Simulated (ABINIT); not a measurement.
LiF (Griceite), treated twice.

```
Li F
1.0
     0.00000    2.01400    2.01400
     2.01400    0.00000    2.01400
     2.01400    2.01400    0.00000
Li F
1 1
Direct
  0.00000 0.00000 0.00000
  0.50000 0.50000 0.50000
```

The cell and positions come from the Crystallography Open Database and are kept as given unless a step says otherwise.

The first (ABINIT, G0W0 on PBE, norm-conserving files, 6×6×6 mesh, 126 bands, screening to 261.2 eV, Godby-Needs plasmon pole) moved the gap on the mesh from 9.11 eV to 13.42 eV.

**Question.** What gap does the second give (ABINIT, evGW0 on PBE, norm-conserving files, 6×6×6 mesh, 126 bands, screening to 261.2 eV, Godby-Needs plasmon pole, carried to self-consistency)?

14.07 eV, that is +0.64 eV from the first. Updating the levels in G widens the gap a little.

Measured cost of this study's runs, whether or not they are used above (ABINIT, PBE, LiF, 2 atoms, cutoff 36 Ha), all on 4 MPI ranks of Intel Xeon Platinum 8488C (Sapphire Rapids), shared host:

| run | k-mesh | bands | screening cutoff | frequencies | runs | wall time |
| --- | --- | --- | --- | --- | --- | --- |
| SCF | 8×8×8 | – | – | – | 1 | 3.8 s |
| states at fixed density | 6×6×6 | 134 | – | – | 1 | 5.8 s |
| screening | 6×6×6 | 126 | 9.6 Ha | plasmon pole | 1 | 66 s |
| G0W0 self-energy | 6×6×6 | 126 | 9.6 Ha | plasmon pole | 1 | 6.8 s |
| evGW0 self-energy, one cycle | 6×6×6 | 126 | 9.6 Ha | plasmon pole | 3 | 10 to 11 min each |

Each time is that of one step. Some steps read the files of earlier runs, which need not all be listed here.

[Paths, hosts, dates, memory and timing lines, banners, echoed tables and standing remarks are left out of the program output.]

[Logs are printed without paths, hosts, clocks, repeated set-up lines and the standing remarks that a program may print on its own settings, such as how far it seeks lower states.]

[Runs of the session that timed out or met a known fault of the program may be left out.]

[Hosts, paths, dates, database ids (printed as entryN), source tags and the programs' standing remarks are cut or masked in the printed files.]

[G0W0 gaps are taken among the corrected bands and points alone; a level outside them can change the order at an edge.]

[Where the unnamed code stands beside ABINIT at settings called matched, ABINIT's density can come from a denser mesh and the files from another edition; pairs whose starting gaps differed by over 0.03 eV were left out, so agreement reads better than it is.]
